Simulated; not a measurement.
**Ga_Mg (−1) in a 72-atom cell of MgF2 (P4_2/mnm)**

How does the lattice of MgF2 (P4_2/mnm) respond to Ga_Mg at charge −1, and which states lie at the filling edge? The model is a cell of 72 host atoms with 1 Mg taken out and 1 Ga put in.

Main program and level: unnamed code; plane-wave PAW DFT, PBEsol; relaxation and single points of a defect supercell at fixed charge in a uniform background.

## Step 1: Set-up

The cell holds 72 atoms: 23 Mg, 48 F and 1 Ga. Cell: a = 9.279 Å, b = 9.279 Å, c = 9.191 Å, α = 90.0°, β = 90.0°, γ = 90.0°. It derives from MgF2 (space group P4_2/mnm). Nearest the centre at fractional (0.500, 0.500, 0.667): Ga68 at 0.00 Å, F15 at 1.99 Å, F71 at 1.99 Å, F28 at 2.00 Å, F54 at 2.00 Å, F34 at 2.00 Å, F48 at 2.00 Å, Mg62 at 3.06 Å. The cell carries charge −1.

As a file:

```xyz
72
Lattice="9.2787 0.0000 0.0000 0.0000 9.2787 0.0000 0.0000 0.0000 9.1909" Properties=species:S:1:pos:R:3 pbc="T T T"
Mg    2.3197    2.3197    1.5318
Mg    0.0000    0.0000    0.0000
F     3.2315    3.2315    0.0000
F     3.7276    0.9118    1.5318
F     1.4079    1.4079    0.0000
F     0.9118    3.7276    1.5318
Mg    2.3197    2.3197    4.5955
Mg    0.0000    0.0000    3.0636
F     3.2315    3.2315    3.0636
F     3.7276    0.9118    4.5955
F     1.4079    1.4079    3.0636
F     0.9118    3.7276    4.5955
Mg    2.3197    2.3197    7.6591
Mg    0.0000    0.0000    6.1273
F     3.2315    3.2315    6.1273
F     3.7276    0.9118    7.6591
F     1.4079    1.4079    6.1273
F     0.9118    3.7276    7.6591
Mg    2.3197    6.9591    1.5318
Mg    0.0000    4.6394    0.0000
F     3.2315    7.8709    0.0000
F     3.7276    5.5512    1.5318
F     1.4079    6.0472    0.0000
F     0.9118    8.3669    1.5318
Mg    2.3197    6.9591    4.5955
Mg    0.0000    4.6394    3.0636
F     3.2315    7.8709    3.0636
F     3.7276    5.5512    4.5955
F     1.4079    6.0472    3.0636
F     0.9118    8.3669    4.5955
Mg    2.3197    6.9591    7.6591
Mg    0.0000    4.6394    6.1273
F     3.2315    7.8709    6.1273
F     3.7276    5.5512    7.6591
F     1.4079    6.0472    6.1273
F     0.9118    8.3669    7.6591
Mg    6.9591    2.3197    1.5318
Mg    4.6394    0.0000    0.0000
F     7.8709    3.2315    0.0000
F     8.3669    0.9118    1.5318
F     6.0472    1.4079    0.0000
F     5.5512    3.7276    1.5318
Mg    6.9591    2.3197    4.5955
Mg    4.6394    0.0000    3.0636
F     7.8709    3.2315    3.0636
F     8.3669    0.9118    4.5955
F     6.0472    1.4079    3.0636
F     5.5512    3.7276    4.5955
Mg    6.9591    2.3197    7.6591
Mg    4.6394    0.0000    6.1273
F     7.8709    3.2315    6.1273
F     8.3669    0.9118    7.6591
F     6.0472    1.4079    6.1273
F     5.5512    3.7276    7.6591
Mg    6.9591    6.9591    1.5318
Mg    4.6394    4.6394    0.0000
F     7.8709    7.8709    0.0000
F     8.3669    5.5512    1.5318
F     6.0472    6.0472    0.0000
F     5.5512    8.3669    1.5318
Mg    6.9591    6.9591    4.5955
Mg    4.6394    4.6394    3.0636
F     7.8709    7.8709    3.0636
F     8.3669    5.5512    4.5955
F     6.0472    6.0472    3.0636
F     5.5512    8.3669    4.5955
Mg    6.9591    6.9591    7.6591
Ga    4.6394    4.6394    6.1273
F     7.8709    7.8709    6.1273
F     8.3669    5.5512    7.6591
F     6.0472    6.0472    6.1273
F     5.5512    8.3669    7.6591
```

Known beforehand: the electronic dielectric constant, (2.03, 2.03, 2.06), and the static one, (5.73, 5.73, 4.84), from a response run on this crystal (DFPT, PBEsol) at that run's own cell.

The cell's shortest repeat is 9.2 Å.

## Step 2: Geometry, PBEsol

Each atom starts 0.05 Å or so off its site in a random direction: a symmetric start keeps its symmetry, and would miss off-centre moves and Jahn–Teller distortions. Forces are taken at one point at (¼, ¼, ¼). The cell holds 1 electron more than the neutral one, with a uniform background that keeps it neutral on the whole.

Contents of qm1.relax/input.yaml:

```yaml
crystal:
  lattice:
    - [4.63936861, 0.0, 0.0]
    - [0.0, 4.63936861, 0.0]
    - [0.0, 0.0, 3.06364118]
  atoms:
    - { symbol: Mg, position: [0.5, 0.5, 0.5] }
    - { symbol: Mg, position: [0.0, 0.0, 0.0] }
    - { symbol: F, position: [0.69653738, 0.69653738, 0.0] }
    - { symbol: F, position: [0.80346262, 0.19653738, 0.5] }
    - { symbol: F, position: [0.30346262, 0.30346262, 0.0] }
    - { symbol: F, position: [0.19653738, 0.80346262, 0.5] }
  supercell: [2, 2, 3]
  defects: [{ substitution: { at: 67, symbol: Ga } }]
total_charge: -1
basis:
  ecutwfc: 420
  xc_grid: 2
hamiltonian:
  xc: pbesol
  pseudopotentials: { kind: paw, paw: { folder: soft_1 }, xc_functional: pbe }
kpoints:
  mp_grid: { grid: [1, 1, 1], shift: [0.25, 0.25, 0.25] }
scf:
  occupations: { method: fixed }
  max_iter: 100
output:
  forces: true
  charged_corrections: { epsilon: [2.03, 2.03, 2.06], static_epsilon: [5.73, 5.73, 4.84] }
relax:
  f_tol: 0.02
  max_steps: 80
  random_displacement: { amplitude: 0.05, seed: 1491 }
checkpoint:
  write: "../qm1.relax.run"
  compress: false
  write_wavefunctions: true
  write_every: 100000
```

Command:

```sh
> dft run input.yaml --threads 4 --pin off --max-ram 7536MiB --backend cpu --events-out ev --progress --plain --runs-dir out
```

Numbers of over 12 decimals in the logs are rounded to 6 here.

The log of the run:

```text
[... repeated set-up lines and file paths are left out, and long positions are rounded to six places ...]
Engine: dft, aarch64-unknown-linux-gnu
Pseudopotentials: kind: paw
Pseudopotential: Mg, paw, valence charge 10, recommended cutoff 420 eV (normal), soft_1/Mg.paw
Pseudopotential: F, paw, valence charge 7, recommended cutoff 420 eV (normal), soft_1/F.paw
Pseudopotential: Ga, paw, valence charge 13, recommended cutoff 420 eV (normal), soft_1/Ga.paw
Functional definition: PBEsol
  exchange = pbesol_x
  correlation = pbesol_c
Crystal: 72 atoms, lattice volume = 791.292 Å³
Basis set: ecut = 420 eV, 15483 PW (Γ), exchange–correlation on 128×128×128 points (8 copies of the dense FFT grid, shifted against one another)
Bands: 362, of which v1, the nominal top of the filled ones, is band 290 counted from 1 (289 counted from 0)
Symmetry: 1 space group operations
k-points: 1
Non-local potential: Mg, projectors of the file, l = 0: 3, l = 1: 2, l = 2: 1
Non-local potential: F, projectors of the file, l = 0: 2, l = 1: 2, l = 2: 1
Non-local potential: Ga, projectors of the file, l = 0: 2, l = 1: 2, l = 2: 3, l = 3: 1
PAW form: soft (Blöchl's): semilocal exchange-correlation on the pseudo side does not see the compensation charge
PAW frozen core: Mg, regenerated for the run's functional, and the local potential with it (the file was generated under x = pbe(κ = 0.804, μ = 0.219515), c = pbe(β = 0.066725))
PAW frozen core: F, regenerated for the run's functional, and the local potential with it (the file was generated under x = pbe(κ = 0.804, μ = 0.219515), c = pbe(β = 0.066725))
PAW frozen core: Ga, regenerated for the run's functional, and the local potential with it (the file was generated under x = pbe(κ = 0.804, μ = 0.219515), c = pbe(β = 0.066725))
PAW one-centre angular grid: Mg, 110 points (default); XC on 64 Gauss nodes
PAW one-centre angular grid: F, 110 points (default); XC on 64 Gauss nodes
PAW one-centre angular grid: Ga, 590 points (default); XC on 64 Gauss nodes
Initial density: superposition of atomic densities (chi_scale 0.1, normalization cell, long waves kept (reshape's long-wave potential 0.16 eV rms))
Initial wavefunctions: pseudopotential atomic-orbital guess
Functional: x = pbesol(κ = 0.804, μ = 0.123457), c = pbesol(β = 0.046)
SCF iter   1: F=—  HF=-86273.476309 eV  |F-HF|=—  |Δ(HF+E_count)|=         —  Δρ=1.19e-1  dr2=7.64e1  ethr=3.10e-3  ⟨swp⟩=5.0  Hψ=1074  notcnv=0  defer=69
preconditioner: auto → Resta (q_TF=auto, 2.591 Å⁻¹)  ε∞=3.0  [insulator: Δε(μ)=1.256 eV  Ē_g=18.509 eV  n_scr=250 (ndim 8)  ℏωp=26.2 eV  f_vac=0.004  ε∞_Penn≈3.0]
SCF iter   2: F=—  HF=-86250.083930 eV  |F-HF|=—  |Δ(HF+E_count)|=    2.34e1  Δρ=4.67e-2  dr2=1.45e1  ethr=3.10e-3  ⟨swp⟩=3.0  Hψ=661  notcnv=0  defer=69
SCF iter   3: F=—  HF=-86247.087980 eV  |F-HF|=—  |Δ(HF+E_count)|=    3.00e0  Δρ=1.93e-2  dr2=3.45e0  ethr=2.49e-3  ⟨swp⟩=2.0  Hψ=541  notcnv=0  defer=68
SCF iter   4: F=—  HF=-86246.397434 eV  |F-HF|=—  |Δ(HF+E_count)|=   6.91e-1  Δρ=6.08e-3  dr2=4.73e-1  ethr=5.96e-4  ⟨swp⟩=4.0  Hψ=590  notcnv=0  defer=70
SCF iter   5: F=—  HF=-86246.341625 eV  |F-HF|=—  |Δ(HF+E_count)|=   5.58e-2  Δρ=4.22e-3  dr2=1.94e-1  ethr=8.16e-5  ⟨swp⟩=2.0  Hψ=539  notcnv=0  defer=70
SCF iter   6: F=—  HF=-86246.322332 eV  |F-HF|=—  |Δ(HF+E_count)|=   1.93e-2  Δρ=1.44e-3  dr2=2.89e-2  ethr=3.35e-5  ⟨swp⟩=3.0  Hψ=448  notcnv=0  defer=70
SCF iter   7: F=—  HF=-86246.320860 eV  |F-HF|=—  |Δ(HF+E_count)|=   1.47e-3  Δρ=6.85e-4  dr2=2.64e-3  ethr=4.99e-6  ⟨swp⟩=3.0  Hψ=448  notcnv=0  defer=70
SCF iter   8: F=—  HF=-86246.322586 eV  |F-HF|=—  |Δ(HF+E_count)|=   1.73e-3  Δρ=1.52e-4  dr2=1.68e-4  ethr=4.56e-7  ⟨swp⟩=2.0  Hψ=547  notcnv=0  defer=70
SCF iter   9: F=—  HF=-86246.322760 eV  |F-HF|=—  |Δ(HF+E_count)|=   1.74e-4  Δρ=3.71e-5  dr2=1.18e-5  ethr=2.90e-8  ⟨swp⟩=2.0  Hψ=444  notcnv=0  defer=70
SCF iter  10: F=-86246.322764 eV  HF=-86246.322766 eV  |F-HF|=1.81e-6  |Δ(HF+E_count)|=   6.09e-6  Δρ=1.98e-5  dr2=2.68e-6  ethr=1.72e-9  ⟨swp⟩=4.0  Hψ=1075  notcnv=0
SCF 1 converged in 10 iterations: F = -86246.322764 eV  dr2 = 2.68e-6
  greatest PAW one-centre occupation: 1.000 electrons in one spin orbital (limit 2), on the Mg atom at site 42 (counted from 0), in its partial waves of l = 0
relax step   1: F+E_penalty+E_count = -86246.32276388 eV  Δ(F+E_penalty+E_count) = +0.000e0 eV  max|allowed force component| = 1.996e0 eV/Å  Δτ_max = 0.0000 Å  (10 SCF iters, dr2 threshold 1.00e-5 eV, accepted)
[... the SCF cycles and remarks between the steps are left out from here to the last step ...]
relax step   2: F+E_penalty+E_count = -86247.46120989 eV  Δ(F+E_penalty+E_count) = -1.138e0 eV  max|allowed force component| = 1.849e0 eV/Å  Δτ_max = 0.0814 Å  (6 SCF iters, dr2 threshold 1.00e-4 eV, accepted)
relax step   3: F+E_penalty+E_count = -86249.27783241 eV  Δ(F+E_penalty+E_count) = -1.817e0 eV  max|allowed force component| = 7.513e-1 eV/Å  Δτ_max = 0.1952 Å  (6 SCF iters, dr2 threshold 1.00e-4 eV, accepted)
relax step   4: F+E_penalty+E_count = -86249.57063361 eV  Δ(F+E_penalty+E_count) = -2.928e-1 eV  max|allowed force component| = 1.804e-1 eV/Å  Δτ_max = 0.1660 Å  (5 SCF iters, dr2 threshold 9.32e-5 eV, accepted)
relax step   5: F+E_penalty+E_count = -86249.58438176 eV  Δ(F+E_penalty+E_count) = -1.375e-2 eV  max|allowed force component| = 6.217e-2 eV/Å  Δτ_max = 0.0302 Å  (5 SCF iters, dr2 threshold 2.03e-6 eV, accepted)
SCF iter   1: F=—  HF=-86249.584471 eV  |F-HF|=—  |Δ(HF+E_count)|=         —  Δρ=4.29e-4  dr2=6.84e-4  ethr=4.81e-7  ⟨swp⟩=4.0  Hψ=759  notcnv=0  defer=70
SCF iter   2: F=—  HF=-86249.584349 eV  |F-HF|=—  |Δ(HF+E_count)|=   1.22e-4  Δρ=2.26e-4  dr2=1.96e-4  ethr=1.18e-7  ⟨swp⟩=2.0  Hψ=402  notcnv=0  defer=65
SCF iter   3: F=—  HF=-86249.584325 eV  |F-HF|=—  |Δ(HF+E_count)|=   2.39e-5  Δρ=3.23e-5  dr2=4.86e-6  ethr=3.37e-8  ⟨swp⟩=2.0  Hψ=558  notcnv=0  defer=65
SCF iter   4: F=—  HF=-86249.585810 eV  |F-HF|=—  |Δ(HF+E_count)|=   1.48e-3  Δρ=1.29e-5  dr2=8.14e-7  ethr=8.38e-10  ⟨swp⟩=2.0  Hψ=560  notcnv=0  defer=65
SCF iter   5: F=—  HF=-86249.585809 eV  |F-HF|=—  |Δ(HF+E_count)|=   1.34e-9  Δρ=4.45e-6  dr2=1.18e-7  ethr=1.40e-10  ⟨swp⟩=2.0  Hψ=453  notcnv=0  defer=65
SCF iter   6: F=-86249.585809 eV  HF=-86249.585810 eV  |F-HF|=1.46e-8  |Δ(HF+E_count)|=   1.32e-8  Δρ=1.54e-6  dr2=1.49e-8  ethr=1.72e-11  ⟨swp⟩=4.0  Hψ=950  notcnv=0
SCF 6 converged in 6 iterations: F = -86249.585809 eV  dr2 = 1.49e-8
relax step   6: F+E_penalty+E_count = -86249.58580950 eV  Δ(F+E_penalty+E_count) = -1.428e-3 eV  max|allowed force component| = 7.415e-3 eV/Å  Δτ_max = 0.0031 Å  (6 SCF iters, accepted)
NSCF: frozen V_eff on 1 k-points
the band table was solved once a step of the walk had ended and its energy, with any forces and stress, was formed, with the checks that follow a solve (1494 applications of the Hamiltonian). They found nothing against the state; [...]
SCF converged after 6 iterations
Free energy (F): -86249.585809 eV
Harris-Foulkes:  -86249.585810 eV  (|F-HF|=1.46e-8)
Internal energy: -86249.585809 eV  (E = F + TS)
E sigma→0 (E₀):  -86249.585809 eV
Fermi energy:    6.536832 eV
--- Per-component energies (eV) ---
  E_band       = -9568.136544
  E_kinetic    = 11309.062582
  E_local      = -66156.319641  (includes V_loc(G=0)·N_el)
  E_nonlocal   = 8593.456410
  E_hartree    = 23564.496886
  E_xc         = -4356.714413
  E_vxc        = -5601.896597  (∫ρ·V_xc dr)
  E_paw        = -18119.295315  (= ΣΔE_a)
  E_vpaw       = -4841.459357  (= ΣTr[D̂ρ^β])
  E_aug_tail   = 0.029016  (compensation charges beyond the density's cutoff)
  E_ewald      = -41088.555395
  E_core_change = 4.254060  (= ΣΔE_core)
  E_smearing   = -0.000000  (= −TS)
  E_closure    = -0.000000  (closes the sum)
  E_deformation_potential = -12.907010  (in the stress; not in F)
  Σ components = -86249.585809   (vs F -86249.585809, Δ=0.00e0)
--- Forces (eV/Å), atoms counted from 1 ---
  atom   1  Mg    -0.00508848    -0.00739760     0.00160769
  atom   2  Mg    -0.00199671     0.00166564     0.00486836
  [... 12 atoms left out ...]
  atom  15  F     -0.00083688    -0.00469562     0.00121644
  [... 12 atoms left out ...]
  atom  28  F     -0.00564770     0.00343566     0.00158201
  [... 5 atoms left out ...]
  atom  34  F     -0.00596500     0.00437608    -0.00312899
  atom  35  F      0.00109863     0.00064774     0.00019982
  [... 12 atoms left out ...]
  atom  48  F      0.00342504    -0.00684219    -0.00031978
  [... 5 atoms left out ...]
  atom  54  F      0.00276284    -0.00732031    -0.00154249
  [... 1 atom left out ...]
  atom  56  Mg    -0.00023350     0.00141348     0.00741440
  [... 5 atoms left out ...]
  atom  62  Mg     0.00306449     0.00265451    -0.00324521
  [... 5 atoms left out ...]
  atom  68  Ga     0.00172351     0.00273440    -0.00433305
  [... 2 atoms left out ...]
  atom  71  F      0.00349594     0.00408907     0.00111686
  [... 1 atom left out ...]
  max |Σ_I F_I| component: 2.50e-5 eV/Å
--- Charged-cell corrections in eV (Makov–Payne, q = -1.000 e, ε = [5.730, 5.730, 4.840]) ---
  F (periodic)     = -86249.585809  (uncorrected; the corrections below are reported, never added to it)
  E_corr1          = +0.406973  (monopole, q²α_M/2ε̄L, of the cell on which ε is isotropic)
  F Makov-Payne    = -86249.178837  (F + E_corr1; no measured alignment; for a localised charge, not one spread in a band: unchecked)
  no potential alignment in this run, which stands beside a crystal: run the host's input off dft write-host-input, and read the two finished runs by dft place-levels (neither reads a slab, a wire or a sheet, whose cell leaves a vacuum)
--- Band table (eV) ---
  k-point 0: bands = ["-68.3563", "-68.3556", "-68.3120", "-68.3107", [... 354 left out ...] "17.8788", "17.8814", "17.9230", "17.9910"]
--- Relaxed structure (6 steps of the walk, 6 accepted, 0 SCFs on fresh bases) ---
  F+E_penalty+E_count = -86249.58580950 eV   max|allowed force component| = 7.415e-3 eV/Å
  atoms:
    - { symbol: Mg, position: [0.250900, 0.251421, 0.166539] }
    - { symbol: Mg, position: [-3.1498717134148454e-5, 0.000339, 0.001358] }
    [... 12 atoms left out ...]
    - { symbol: F, position: [0.330055, 0.330827, 0.666479] }
    [... 12 atoms left out ...]
    - { symbol: F, position: [0.389181, 0.611716, 0.464993] }
    [... 5 atoms left out ...]
    - { symbol: F, position: [0.388997, 0.611653, 0.868446] }
    - { symbol: F, position: [0.150164, 0.654262, 0.666554] }
    [... 12 atoms left out ...]
    - { symbol: F, position: [0.611335, 0.389861, 0.465201] }
    [... 5 atoms left out ...]
    - { symbol: F, position: [0.611396, 0.389745, 0.868202] }
    [... 1 atom left out ...]
    - { symbol: Mg, position: [0.500019, 0.500390, 0.003053] }
    [... 5 atoms left out ...]
    - { symbol: Mg, position: [0.499971, 0.500400, 0.330201] }
    [... 5 atoms left out ...]
    - { symbol: Ga, position: [0.499655, 0.500347, 0.666746] }
    [... 2 atoms left out ...]
    - { symbol: F, position: [0.669352, 0.669830, 0.666500] }
    [... 1 atom left out ...]
```

Run time: 82 s. Hardware: 4 threads of Arm Neoverse V1, shared host; peak memory 1.8 GiB.

Relaxation path:

| step | energy less that of the first step (eV) | largest force component (eV/Å) |
| --- | --- | --- |
| 1 | 0.0000 | 1.9958 |
| 2 | -1.1384 | 1.8491 |
| 3 | -2.9551 | 0.7513 |
| 4 | -3.2479 | 0.1804 |
| 5 | -3.2616 | 0.0622 |
| 6 | -3.2630 | 0.0074 |

The atoms that moved most (Å, from the sites as typed, ahead of the random displacement, the mean shift of all atoms taken out):

| atom | dx | dy | dz | length |
| --- | --- | --- | --- | --- |
| F34 | -0.118 | 0.120 | 0.324 | 0.365 |
| F54 | 0.122 | -0.115 | 0.321 | 0.363 |
| F28 | -0.116 | 0.121 | -0.321 | 0.362 |
| F48 | 0.122 | -0.114 | -0.319 | 0.360 |
| F15 | -0.168 | -0.166 | -0.001 | 0.236 |
| F71 | 0.164 | 0.164 | -0.001 | 0.232 |
| F39 | 0.096 | -0.069 | 0.032 | 0.123 |
| F21 | -0.069 | 0.096 | 0.032 | 0.122 |

The largest force component ends at 0.0074 eV/Å, within the tolerance of 0.02 eV/Å. The energy fell by 3.26 eV, counted from the randomly displaced start.

Neighbours of Ga68 at the end:

| atom | distance (Å) |
| --- | --- |
| F15 | 2.225 |
| F71 | 2.225 |
| F48 | 2.357 |
| F54 | 2.357 |
| F28 | 2.357 |
| F34 | 2.357 |
| Mg56 | 3.091 |
| Mg62 | 3.093 |

(Continued in part 2 of 2.)

[Logs are printed without paths, hosts, clocks, repeated set-up lines and the standing remarks that a program may print on its own settings, such as how far it seeks lower states.]

[Hosts, paths, dates, database ids (printed as entryN), source tags and the programs' standing remarks are cut or masked in the printed files.]

[A defect's name tells the site on which it was built; relaxed atoms can leave that site.]

[For some hosts the program warned that the k-mesh of the response run may be too coarse for force constants and the static dielectric constant; such warnings are not shown here.]
